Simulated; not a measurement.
## The substitutional impurity Tl_Al in AlN (F-43m) at charge −1

Wanted: the geometry of Tl_Al at charge −1 in AlN (F-43m), and the states that it brings. We take a cell of 54 host atoms with 1 Al taken out and 1 Tl put in.

Calculated with an electronic-structure code; plane-wave PAW DFT, r2SCAN; relaxation and single points of a defect supercell at fixed charge in a uniform background.

### 1. Set-up

The cell holds 54 atoms: 26 Al, 27 N and 1 Tl. Cell: a = 9.269 Å, b = 9.269 Å, c = 9.269 Å, α = 60.0°, β = 60.0°, γ = 60.0°. It derives from AlN (space group F-43m). Nearest the centre at fractional (0.333, 0.667, 0.667): Tl35 at 0.00 Å, N34 at 1.89 Å, N30 at 1.89 Å, N18 at 1.89 Å, N36 at 1.89 Å, Al23 at 3.09 Å, Al31 at 3.09 Å, Al5 at 3.09 Å. The cell carries charge −1.

As a file:

```xyz
54
Lattice="0.0000 6.5542 6.5542 6.5542 0.0000 6.5542 6.5542 6.5542 0.0000" Properties=species:S:1:pos:R:3 pbc="T T T"
Al    0.0000    0.0000    0.0000
N     1.0924    1.0924    1.0924
Al    2.1847    2.1847    0.0000
N     3.2771    3.2771    1.0924
Al    4.3695    4.3695    0.0000
N     5.4618    5.4618    1.0924
Al    2.1847    0.0000    2.1847
N     3.2771    1.0924    3.2771
Al    4.3695    2.1847    2.1847
N     5.4618    3.2771    3.2771
Al    6.5542    4.3695    2.1847
N     7.6466    5.4618    3.2771
Al    4.3695    0.0000    4.3695
N     5.4618    1.0924    5.4618
Al    6.5542    2.1847    4.3695
N     7.6466    3.2771    5.4618
Al    8.7389    4.3695    4.3695
N     9.8313    5.4618    5.4618
Al    0.0000    2.1847    2.1847
N     1.0924    3.2771    3.2771
Al    2.1847    4.3695    2.1847
N     3.2771    5.4618    3.2771
Al    4.3695    6.5542    2.1847
N     5.4618    7.6466    3.2771
Al    2.1847    2.1847    4.3695
N     3.2771    3.2771    5.4618
Al    4.3695    4.3695    4.3695
N     5.4618    5.4618    5.4618
Al    6.5542    6.5542    4.3695
N     7.6466    7.6466    5.4618
Al    4.3695    2.1847    6.5542
N     5.4618    3.2771    7.6466
Al    6.5542    4.3695    6.5542
N     7.6466    5.4618    7.6466
Tl    8.7389    6.5542    6.5542
N     9.8313    7.6466    7.6466
Al    0.0000    4.3695    4.3695
N     1.0924    5.4618    5.4618
Al    2.1847    6.5542    4.3695
N     3.2771    7.6466    5.4618
Al    4.3695    8.7389    4.3695
N     5.4618    9.8313    5.4618
Al    2.1847    4.3695    6.5542
N     3.2771    5.4618    7.6466
Al    4.3695    6.5542    6.5542
N     5.4618    7.6466    7.6466
Al    6.5542    8.7389    6.5542
N     7.6466    9.8313    7.6466
Al    4.3695    4.3695    8.7389
N     5.4618    5.4618    9.8313
Al    6.5542    6.5542    8.7389
N     7.6466    7.6466    9.8313
Al    8.7389    8.7389    8.7389
N     9.8313    9.8313    9.8313
```

Screening for the image-charge correction: ε∞ = 4.64, ε0 = 8.51, computed on the host (DFPT, PBEsol, on the r2SCAN cell), and a cell off the functional's own equilibrium shifts the ionic part.

The cell's shortest repeat is 9.3 Å.

Spin is on, and the cell's moment is fixed at 1 μB.

### 2. Geometry, r2SCAN

Each atom starts 0.05 Å or so off its site in a random direction: a symmetric start keeps its symmetry, and would miss off-centre moves and Jahn–Teller distortions. Forces are taken at one point at (¼, ¼, ¼). The cell holds 1 electron more than the neutral one, with a uniform background that keeps it neutral on the whole. The electron count is odd, so at least one spin is unpaired; this run locks the moment at 1 μB.

Input file qm1_M1.relax/input.yaml:

```yaml
crystal:
  lattice:
    - [0.0, 6.55418986, 6.55418986]
    - [6.55418986, 0.0, 6.55418986]
    - [6.55418986, 6.55418986, 0.0]
  atoms:
    - { symbol: Al, position: [0.0, 0.0, 0.0] }
    - { symbol: "N", position: [0.08333333, 0.08333333, 0.08333333] }
    - { symbol: Al, position: [0.0, 0.0, 0.33333333] }
    - { symbol: "N", position: [0.08333333, 0.08333333, 0.41666667] }
    - { symbol: Al, position: [0.0, 0.0, 0.66666667] }
    - { symbol: "N", position: [0.08333333, 0.08333333, 0.75] }
    - { symbol: Al, position: [0.0, 0.33333333, 0.0] }
    - { symbol: "N", position: [0.08333333, 0.41666667, 0.08333333] }
    - { symbol: Al, position: [0.0, 0.33333333, 0.33333333] }
    - { symbol: "N", position: [0.08333333, 0.41666667, 0.41666667] }
    - { symbol: Al, position: [0.0, 0.33333333, 0.66666667] }
    - { symbol: "N", position: [0.08333333, 0.41666667, 0.75] }
    - { symbol: Al, position: [0.0, 0.66666667, 0.0] }
    - { symbol: "N", position: [0.08333333, 0.75, 0.08333333] }
    - { symbol: Al, position: [0.0, 0.66666667, 0.33333333] }
    - { symbol: "N", position: [0.08333333, 0.75, 0.41666667] }
    - { symbol: Al, position: [0.0, 0.66666667, 0.66666667] }
    - { symbol: "N", position: [0.08333333, 0.75, 0.75] }
    - { symbol: Al, position: [0.33333333, 0.0, 0.0] }
    - { symbol: "N", position: [0.41666667, 0.08333333, 0.08333333] }
    - { symbol: Al, position: [0.33333333, 0.0, 0.33333333] }
    - { symbol: "N", position: [0.41666667, 0.08333333, 0.41666667] }
    - { symbol: Al, position: [0.33333333, 0.0, 0.66666667] }
    - { symbol: "N", position: [0.41666667, 0.08333333, 0.75] }
    - { symbol: Al, position: [0.33333333, 0.33333333, 0.0] }
    - { symbol: "N", position: [0.41666667, 0.41666667, 0.08333333] }
    - { symbol: Al, position: [0.33333333, 0.33333333, 0.33333333] }
    - { symbol: "N", position: [0.41666667, 0.41666667, 0.41666667] }
    - { symbol: Al, position: [0.33333333, 0.33333333, 0.66666667] }
    - { symbol: "N", position: [0.41666667, 0.41666667, 0.75] }
    - { symbol: Al, position: [0.33333333, 0.66666667, 0.0] }
    - { symbol: "N", position: [0.41666667, 0.75, 0.08333333] }
    - { symbol: Al, position: [0.33333333, 0.66666667, 0.33333333] }
    - { symbol: "N", position: [0.41666667, 0.75, 0.41666667] }
    - { symbol: Tl, position: [0.33333333, 0.66666667, 0.66666667] }
    - { symbol: "N", position: [0.41666667, 0.75, 0.75] }
    - { symbol: Al, position: [0.66666667, 0.0, 0.0] }
    - { symbol: "N", position: [0.75, 0.08333333, 0.08333333] }
    - { symbol: Al, position: [0.66666667, 0.0, 0.33333333] }
    - { symbol: "N", position: [0.75, 0.08333333, 0.41666667] }
    - { symbol: Al, position: [0.66666667, 0.0, 0.66666667] }
    - { symbol: "N", position: [0.75, 0.08333333, 0.75] }
    - { symbol: Al, position: [0.66666667, 0.33333333, 0.0] }
    - { symbol: "N", position: [0.75, 0.41666667, 0.08333333] }
    - { symbol: Al, position: [0.66666667, 0.33333333, 0.33333333] }
    - { symbol: "N", position: [0.75, 0.41666667, 0.41666667] }
    - { symbol: Al, position: [0.66666667, 0.33333333, 0.66666667] }
    - { symbol: "N", position: [0.75, 0.41666667, 0.75] }
    - { symbol: Al, position: [0.66666667, 0.66666667, 0.0] }
    - { symbol: "N", position: [0.75, 0.75, 0.08333333] }
    - { symbol: Al, position: [0.66666667, 0.66666667, 0.33333333] }
    - { symbol: "N", position: [0.75, 0.75, 0.41666667] }
    - { symbol: Al, position: [0.66666667, 0.66666667, 0.66666667] }
    - { symbol: "N", position: [0.75, 0.75, 0.75] }
  host:
    repeats: [3, 3, 3]
    atoms:
      - { symbol: Al, position: [0.0, 0.0, 0.0] }
      - { symbol: "N", position: [0.25, 0.25, 0.25] }
total_charge: -1
basis:
  ecutwfc: 500
  xc_grid: 2
hamiltonian:
  xc: r2scan
  pseudopotentials: { kind: paw, paw: { folder: soft_1 } }
kpoints:
  mp_grid: { grid: [1, 1, 1], shift: [0.25, 0.25, 0.25] }
magnetization:
  spin_polarized: true
  initial_magnetization: 1
  spin_locking: { lock_magnetization: hard }
scf:
  occupations: { method: fixed }
  max_iter: 80
output:
  forces: true
  charged_corrections:
    epsilon: 4.64
    static_epsilon: 8.51
    defect_position: [0.333333, 0.666667, 0.666667]
relax:
  f_tol: 0.02
  max_steps: 80
  random_displacement: { amplitude: 0.05, seed: 3809 }
checkpoint:
  write: "../qm1_M1.relax.run"
  compress: false
  write_wavefunctions: true
  write_every: 100000
```

On the command line:

```bash
$ dft run input.yaml --threads 4 --pin off --max-ram 7536MiB --backend cpu --events-out ev --progress --plain --runs-dir out
```

Numbers of over 12 decimals in the logs are rounded to 6 here.

Log:

```text
[... repeated set-up lines and file paths are left out, and long positions are rounded to six places ...]
Warning: This run holds its total moment fixed (magnetization.spin_locking.lock_magnetization: hard) and mixes its density by anderson or broyden (scf.mixing.algorithm, typed or taken by auto). [...]
Engine: dft, x86_64-unknown-linux-gnu
Pseudopotentials: kind: paw
Pseudopotential: Al, paw, valence charge 3, recommended cutoff 500 eV (meta_gga), soft_1/Al.paw
Pseudopotential: N, paw, valence charge 5, recommended cutoff 500 eV (meta_gga), soft_1/N.paw
Pseudopotential: Tl, paw, valence charge 13, recommended cutoff 500 eV (meta_gga), soft_1/Tl.paw
Functional definition: r2SCAN
  parameter k0 = 0.174
  parameter k1 = 0.065
  parameter a1 = 4.9479
  exchange = r2scan_x(k0 = k0, k1 = k1, a1 = a1)
  correlation = r2scan_c
Crystal: 54 atoms, lattice volume = 563.102 Å³
Basis set: ecut = 500 eV, 14331 PW (Γ), exchange–correlation on 144×144×144 points (8 copies of the dense FFT grid, shifted against one another)
Bands: 168, of which v1, the nominal top of the filled ones, is band 114 counted from 1 (113 counted from 0)
Symmetry: 1 space group operations
k-points: 1
Non-local potential: Al, projectors of the file, l = 0: 2, l = 1: 2, l = 2: 1
Non-local potential: N, projectors of the file, l = 0: 2, l = 1: 2, l = 2: 1
Non-local potential: Tl, projectors of the file, l = 0: 2, l = 1: 2, l = 2: 2, l = 3: 1
PAW form: soft (Blöchl's): semilocal exchange-correlation on the pseudo side does not see the compensation charge
PAW frozen core: Al, regenerated for the run's functional (the file was generated under x = pbe(κ = 0.804, μ = 0.219515), c = pbe(β = 0.066725))
PAW frozen core: N, regenerated for the run's functional (the file was generated under x = pbe(κ = 0.804, μ = 0.219515), c = pbe(β = 0.066725))
PAW frozen core: Tl, regenerated for the run's functional (the file was generated under x = pbe(κ = 0.804, μ = 0.219515), c = pbe(β = 0.066725))
PAW one-centre angular grid: Al, 302 points (default); XC on 160 Gauss nodes
PAW one-centre angular grid: N, 302 points (default); XC on 160 Gauss nodes
PAW one-centre angular grid: Tl, 590 points (default); XC on 160 Gauss nodes
Initial density: superposition of atomic densities (chi_scale 0.1, normalization cell, long waves kept (reshape's long-wave potential 0.26 eV rms))
Starting moments: Σ|m| = 1 μB on 54 of 54 sites
Initial wavefunctions: pseudopotential atomic-orbital guess
Functional: x = r2scan, c = r2scan; τ floored in thin density (d = 2e-4 eV/Å³)
SCF iter   1: F=—  HF=-35988.185404 eV  |F-HF|=—  |Δ(HF+E_count)|=         —  Δρ=6.57e-2 (↑6.55e-2 ↓6.57e-2)  dr2=1.21e2  dr2_τ=3.67e0  dr2_m=1.30e-2  M=1.000 μB ∫|m|=1.003 μB  β_m=1.20  ethr=3.10e-3  ⟨swp⟩=5.0  Hψ=1160  notcnv=0  defer=102
preconditioner: auto → Resta (q_TF=auto, 2.345 Å⁻¹)  ε∞=3.3  [insulator: Δε(μ)=1.068 eV  Ē_g=15.521 eV  n_scr=112 (ndim 8)  ℏωp=23.6 eV  f_vac=0.000  ε∞_Penn≈3.3]
spin=Collinear: Resta preconditioning applied to the charge; magnetization (m = ρ↑ − ρ↓) channel mixes plain (no charge-response kernel on spin).
SCF iter   2: F=—  HF=-35965.019544 eV  |F-HF|=—  |Δ(HF+E_count)|=    2.32e1  Δρ=3.45e-2 (↑3.45e-2 ↓3.44e-2)  dr2=3.37e1  dr2_τ=2.61e-1  dr2_m=9.54e-4  M=1.000 μB ∫|m|=1.079 μB  β_m=1.20  ethr=3.10e-3  ⟨swp⟩=3.0  Hψ=599  notcnv=0  defer=102  κ⁻¹=1.0e0(r=1)
SCF iter   3: F=—  HF=-35961.271912 eV  |F-HF|=—  |Δ(HF+E_count)|=    3.75e0  Δρ=1.76e-2 (↑1.76e-2 ↓1.73e-2)  dr2=4.13e0  dr2_τ=4.55e-2  dr2_m=2.99e-3  M=1.000 μB ∫|m|=1.105 μB  β_m=1.20  ethr=3.10e-3  ⟨swp⟩=3.0  Hψ=489  notcnv=0  defer=99  κ⁻¹=6.3e-2(r=2)
SCF iter   4: F=—  HF=-35961.740437 eV  |F-HF|=—  |Δ(HF+E_count)|=   4.69e-1  Δρ=1.18e-2 (↑1.18e-2 ↓1.17e-2)  dr2=1.55e0  dr2_τ=2.26e-2  dr2_m=3.26e-4  M=1.000 μB ∫|m|=1.117 μB  β_m=1.20  ethr=1.82e-3  ⟨swp⟩=2.0  Hψ=357  notcnv=0  defer=104  κ⁻¹=6.0e-3(r=3)
SCF iter   5: F=—  HF=-35961.882306 eV  |F-HF|=—  |Δ(HF+E_count)|=   1.42e-1  Δρ=1.50e-3 (↑1.40e-3 ↓1.50e-3)  dr2=3.04e-2  dr2_τ=7.70e-4  dr2_m=8.51e-4  M=1.000 μB ∫|m|=1.170 μB  β_m=1.20  ethr=6.82e-4  ⟨swp⟩=3.0  Hψ=471  notcnv=0  defer=102  κ⁻¹=1.4e-4(r=4)
SCF iter   6: F=—  HF=-35961.891091 eV  |F-HF|=—  |Δ(HF+E_count)|=   8.79e-3  Δρ=8.63e-4 (↑8.63e-4 ↓8.22e-4)  dr2=9.13e-3  dr2_τ=1.83e-4  dr2_m=9.05e-5  M=1.000 μB ∫|m|=1.125 μB  β_m=1.20  ethr=1.34e-5  ⟨swp⟩=3.0  Hψ=474  notcnv=0  defer=105  κ⁻¹=1.0e-4(r=5)
SCF iter   7: F=—  HF=-35961.893378 eV  |F-HF|=—  |Δ(HF+E_count)|=   2.29e-3  Δρ=4.75e-4 (↑4.65e-4 ↓4.75e-4)  dr2=2.65e-3  dr2_τ=4.36e-5  dr2_m=1.96e-5  M=1.000 μB ∫|m|=1.118 μB  β_m=1.20  ethr=4.02e-6  ⟨swp⟩=2.0  Hψ=535  notcnv=0  defer=105  κ⁻¹=1.5e-5(r=6)
SCF iter   8: F=—  HF=-35961.894174 eV  |F-HF|=—  |Δ(HF+E_count)|=   7.96e-4  Δρ=2.07e-4 (↑2.00e-4 ↓2.07e-4)  dr2=7.20e-4  dr2_τ=6.65e-6  dr2_m=6.67e-6  M=1.000 μB ∫|m|=1.119 μB  β_m=1.20  ethr=1.17e-6  ⟨swp⟩=2.0  Hψ=406  notcnv=0  defer=105  κ⁻¹=4.6e-6(r=7)
SCF iter   9: F=—  HF=-35961.894391 eV  |F-HF|=—  |Δ(HF+E_count)|=   2.17e-4  Δρ=6.33e-5 (↑6.00e-5 ↓6.33e-5)  dr2=7.70e-5  dr2_τ=8.94e-7  dr2_m=2.50e-6  M=1.000 μB ∫|m|=1.119 μB  β_m=1.20  ethr=3.17e-7  ⟨swp⟩=2.0  Hψ=407  notcnv=0  defer=105  κ⁻¹=1.1e-6(r=8)
[...]
relax step   6: F+E_penalty+E_count = -35967.94727944 eV  Δ(F+E_penalty+E_count) = -7.302e-3 eV  max|allowed force component| = 1.971e-2 eV/Å  Δτ_max = 0.0126 Å  (6 SCF iters, dr2 threshold 1.08e-5 eV, accepted)
[...]
relax step   7: F+E_penalty+E_count = -35967.94728022 eV  Δ(F+E_penalty+E_count) = -7.826e-7 eV  max|allowed force component| = 1.999e-2 eV/Å  Δτ_max = 0.0000 Å  (5 SCF iters, accepted)
NSCF: frozen V_eff on 1 k-points
the band table was solved once a step of the walk had ended and its energy, with any forces and stress, was formed, with the checks that follow a solve (1903 applications of the Hamiltonian). They found nothing against the state; [...]
iter 1 solved again at ethr=4.46e-12 eV; its pass at ethr=3.10e-3 eV (dr2=1.01e-8 eV) is discarded
SCF iter   1: F=—  HF=-35967.947280 eV  |F-HF|=—  |Δ(HF+E_count)|=         —  Δρ=6.46e-7 (↑6.46e-7 ↓6.32e-7)  dr2=1.01e-8  dr2_τ=4.70e-11  dr2_m=5.35e-11  M=1.000 μB ∫|m|=1.165 μB  β_m=1.20  ethr=4.46e-12  ⟨swp⟩=1.0  Hψ=940  notcnv=0
SCF iter   2: F=-35967.947280 eV  HF=-35967.947280 eV  |F-HF|=2.91e-11  |Δ(HF+E_count)|=  6.11e-10  Δρ=4.57e-7 (↑4.57e-7 ↓4.57e-7)  dr2=5.24e-9  dr2_τ=2.09e-11  dr2_m=6.14e-12  M=1.000 μB ∫|m|=1.165 μB  ethr=4.45e-12  ⟨swp⟩=2.0  Hψ=564  notcnv=0
SCF 8 converged in 2 iterations: F = -35967.947280 eV  dr2 = 5.24e-9
NSCF: frozen V_eff on 1 k-points
the band table was solved once a step of the walk had ended and its energy, with any forces and stress, was formed, with the checks that follow a solve (1302 applications of the Hamiltonian). They found nothing against the state; [...]
SCF converged after 2 iterations
Stability not checked: this state was not tested for a lower state beside it, because the mixer in use, unlike msr1, does not test its closes by its own steps (another_mixer; see scf.mixing.algorithm and scf.lower_state_search)
Magnetization: 1.0000 μB (114.0000 up, 113.0000 down)
Absolute magnetization: 1.1560 μB (∫|ρ↑−ρ↓|, with the PAW one-centre terms)
Spin contamination: 0.0038 ħ² per cell (⟨S²⟩ above its minimum at these occupations)
Per-site moments (μB) at R_I (Å): [(0.000327296, 0.779883), (0.00298132, 0.781035), (0.000271521, 0.779808), [... 51 left out ...]
Free energy (F): -35967.947280 eV
Harris-Foulkes:  -35967.947280 eV  (|F-HF|=2.91e-11)
Internal energy: -35967.947280 eV  (E = F + TS)
E sigma→0 (E₀):  -35967.947280 eV
Fermi energy:    11.133845 (↑ 11.133845, ↓ 7.811594) eV
--- Per-component energies (eV) ---
  E_band       = 383.420767
  E_kinetic    = 4545.448972
  E_local      = -6678.766940  (includes V_loc(G=0)·N_el)
  E_nonlocal   = 1491.205862
  E_hartree    = 2534.354645
  E_xc         = -2751.197731
  E_vxc        = -3302.967711  (∫ρ·V_xc dr)
  E_paw        = -26080.562502  (= ΣΔE_a)
  E_vpaw       = -918.654749  (= ΣTr[D̂ρ^β])
  E_aug_tail   = -0.000210  (compensation charges beyond the density's cutoff)
  E_vtau       = 178.446163  (kinetic-family band-sum trace: ∫τ·v_τ [+ j·A + Jᵃ·Aᵃ] dr)
  E_ewald      = -9027.107869
  E_core_change = -1.321507  (= ΣΔE_core)
  E_smearing   = -0.000000  (= −TS)
  E_closure    = 0.000000  (closes the sum)
  E_deformation_potential = -17.568755  (in the stress; not in F)
  Σ components = -35967.947280   (vs F -35967.947280, Δ=0.00e0)
--- Forces (eV/Å), atoms counted from 1 ---
  atom   1  Al     0.00089756     0.00797893     0.00726130
  atom   2  N      0.00493472    -0.00679353    -0.00592291
  [... 2 atoms left out ...]
  atom   5  Al    -0.00344325    -0.00526322    -0.00117713
  [... 7 atoms left out ...]
  atom  13  Al     0.00027902    -0.00144086    -0.00709691
  [... 4 atoms left out ...]
  atom  18  N      0.01325041    -0.00887589    -0.00769864
  [... 4 atoms left out ...]
  atom  23  Al     0.00659790     0.00807244     0.00834444
  [... 6 atoms left out ...]
  atom  30  N     -0.00893630     0.01068564    -0.00865369
  atom  31  Al     0.00847496     0.00941851     0.00334434
  [... 2 atoms left out ...]
  atom  34  N     -0.00500931    -0.00581724     0.01035326
  atom  35  Tl    -0.00546832    -0.00498789    -0.00503270
  atom  36  N      0.01810192     0.01491670     0.02002756
  [... 16 atoms left out ...]
  atom  53  Al     0.01007951     0.00825549     0.00708379
  [... 1 atom left out ...]
  max |Σ_I F_I| component: 7.01e-3 eV/Å
--- Charged-cell corrections in eV (Makov–Payne, q = -1.000 e, ε = 8.510) ---
  F (periodic)     = -35967.947280  (uncorrected; the corrections below are reported, never added to it)
  E_corr1          = +0.295917  (monopole, q²α_M/2εL)
  F Makov-Payne    = -35967.651364  (F + E_corr1; no measured alignment; for a localised charge, not one spread in a band: unchecked)
  no potential alignment in this run, which stands beside a crystal: run the host's input off dft write-host-input, and read the two finished runs by dft place-levels (neither reads a slab, a wire or a sheet, whose cell leaves a vacuum)
--- Band table (eV) ---
  k-point 0 ↑: bands = ["-8.6328", "-7.8897", "-7.4853", "-7.4852", [... 160 left out ...] "18.5974", "18.9536", "19.1197", "19.1198"]
  k-point 0 ↓: bands = ["-8.6064", "-7.8623", "-7.4586", "-7.4585", [... 160 left out ...] "18.6220", "18.9876", "19.1310", "19.1311"]
--- Relaxed structure (7 steps of the walk, 7 accepted, 0 SCFs on fresh bases) ---
  F+E_penalty+E_count = -35967.94728022 eV   max|allowed force component| = 1.999e-2 eV/Å
  atoms:
    - { symbol: Al, position: [0.000543, -0.000979, -0.000617] }
    - { symbol: N, position: [0.084209, 0.082680, 0.083030] }
    [... 2 atoms left out ...]
    - { symbol: Al, position: [-0.003333, 0.001524, 0.666986] }
    [... 7 atoms left out ...]
    - { symbol: Al, position: [-0.003296, 0.666613, 0.001853] }
    [... 4 atoms left out ...]
    - { symbol: N, position: [0.043071, 0.762561, 0.762912] }
    [... 4 atoms left out ...]
    - { symbol: Al, position: [0.334294, 0.002586, 0.666981] }
    [... 6 atoms left out ...]
    - { symbol: N, position: [0.430240, 0.375431, 0.762905] }
    - { symbol: Al, position: [0.334306, 0.666621, 0.002914] }
    [... 2 atoms left out ...]
    - { symbol: N, position: [0.430298, 0.762606, 0.375588] }
    - { symbol: Tl, position: [0.334983, 0.667339, 0.667533] }
    - { symbol: N, position: [0.432719, 0.765030, 0.765401] }
    [... 16 atoms left out ...]
    - { symbol: Al, position: [0.670257, 0.666616, 0.666959] }
    [... 1 atom left out ...]
```

It took 2.7 min on 4 threads of Intel Xeon Platinum 8259CL at 2.50GHz (Skylake/Cascade Lake), shared host; peak memory 1.9 GiB; 10 min of CPU time.

Step by step:

```csv
step,energy less that of the first step (eV),largest force component (eV/Å)
1,0.0000,6.8843
2,-4.7692,2.2845
3,-5.9992,0.4058
4,-6.0339,0.2888
5,-6.0456,0.1734
6,-6.0529,0.0197
7,-6.0529,0.0200
```

The atoms that moved most (Å, from the sites as typed, ahead of the random displacement, the mean shift of all atoms taken out):

```csv
atom,dx,dy,dz,length
N36,0.204,0.204,0.204,0.354
N34,-0.182,-0.182,0.172,0.309
N18,0.172,-0.181,-0.181,0.308
N30,-0.181,0.172,-0.181,0.308
Al23,0.024,0.007,0.024,0.034
Al31,0.024,0.024,0.007,0.034
Al53,0.006,0.024,0.024,0.034
Al33,-0.023,-0.023,0.003,0.033
```

The largest force component ends at 0.0200 eV/Å, within the tolerance of 0.02 eV/Å. The energy fell by 6.05 eV, counted from the randomly displaced start.

Neighbours of Tl35 at the end:

```csv
atom,distance (Å)
N30,2.209
N18,2.209
N34,2.210
N36,2.220
Al53,3.102
Al23,3.102
Al31,3.102
Al21,3.117
Al51,3.117
Al5,3.117
Al47,3.117
Al13,3.117
Al25,3.118
Al33,3.144
Al29,3.144
Al17,3.144
```

[end of part 1 of 2]

[Logs are printed without paths, hosts, clocks, repeated set-up lines and the standing remarks that a program may print on its own settings, such as how far it seeks lower states.]

[Hosts, paths, dates, database ids (printed as entryN), source tags and the programs' standing remarks are cut or masked in the printed files.]

[A defect's name tells the site on which it was built; relaxed atoms can leave that site.]

[For some hosts the program warned that the k-mesh of the response run may be too coarse for force constants and the static dielectric constant; such warnings are not shown here.]
